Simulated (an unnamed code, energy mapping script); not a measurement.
Records of electronic-structure calculations.

TiAu: energy mapping under LDA. The structure is orthorhombic, space group Pmma (No. 51). Conventional cell: a = 4.615 Å, b = 2.955 Å, c = 4.948 Å, α = 90.00°, β = 90.00°, γ = 90.00°. Nearest to Ti lie 8 Au at 2.83 to 2.90 Å and 4 Ti at 2.91 to 2.96 Å. Nearest to Au lie 8 Ti at 2.83 to 2.90 Å and 4 Au at 2.89 to 2.96 Å. Farther neighbours are not listed. The calculation used LDA (and 2 further levels or steps) in the unnamed code and energy mapping script 1, with cutoff 420 eV, 13×9×4 k-mesh, Fermi-Dirac occupations, smearing width 0.1 eV, collinear spin, starting moments 1 -1 -1 1 0 0 0 0 μB in one of its runs. The lowest order tried is compensated +−−+ in cell C and the largest fitted value (a combination of shells), Ti–Ti at 3.92 Å is -0.791 meV. Of the orders tried, TiAu prefers the order “compensated +−−+ in cell C” under LDA, with 2 of 2 neighbours at 3.92 Å opposed. Orders that were not tried, spirals among them, may lie lower. The one fitted coupling is the Ti–Ti pair at 3.92 Å, antiferromagnetic at -0.79 meV. In doubt: warnings of the run leave room for a lower electronic state (unnamed code), so energies may not be the lowest and differences between runs may mislead. Level: LDA. The state is antiferromagnetic; only a few collinear orders were tried. Couplings are for E = −Σ J e·e over ordered pairs of unit vectors. It also takes up the part of reversed shells that are not fitted, so neither its size nor its rank as a single path is established. In the fitted orders moments change by up to 46 % against the parallel run of the same cell, so a model of fixed spins is doubtful here. Orders that lost their signs are left out of the fit. Every order is gapless on its mesh at this level. In a metal exchange reaches farther, and a short model of fixed moments is less apt. With a near shell that the orders cannot separate, no temperature is given.

```
Ti Au
1.0
     0.00000   -2.95519    0.00000
    -4.61507    0.00000    0.00000
     0.00000    0.00000   -9.89503
Ti Au
4 4
Direct
  0.00000 0.75000 0.08990
  0.00000 0.75000 0.58990
  0.00000 0.25000 0.41010
  0.00000 0.25000 0.91010
  0.50000 0.75000 0.33794
  0.50000 0.75000 0.83794
  0.50000 0.25000 0.16206
  0.50000 0.25000 0.66206
```

Wall times in the study that this comes from, which may hold more runs than are used here (unnamed code, SCF, TiAu, cutoff 420 eV), all on 2 threads of Arm Neoverse V1, shared host:

| level | atoms | k-mesh | runs | wall time |
| --- | --- | --- | --- | --- |
| PBE+U, spin-polarised | 4 | 9×13×8 | 1 | 53 s |
| LDA, spin-polarised | 4 | 13×9×8 | 2 | 79 s to 6.3 min each |
| LDA, spin-polarised | 8 | 9×9×9 | 1 | 5.9 min |
| LDA, spin-polarised | 8 | 13×9×4 | 3 | 77 s to 4.2 min each |

[Logs and program files are shortened in this print: banners, set-up blocks, solver, clock and traceback lines can be left out without a mark of their own.]

[Logs are printed without paths, hosts, clocks, repeated set-up lines and the standing remarks that a program may print on its own settings, such as how far it seeks lower states.]

[Hosts, paths, dates, database ids (printed as entryN), source tags and the programs' standing remarks are cut or masked in the printed files.]

[Where a cell is said to come from a database of computed structures, the database is the Materials Project.]
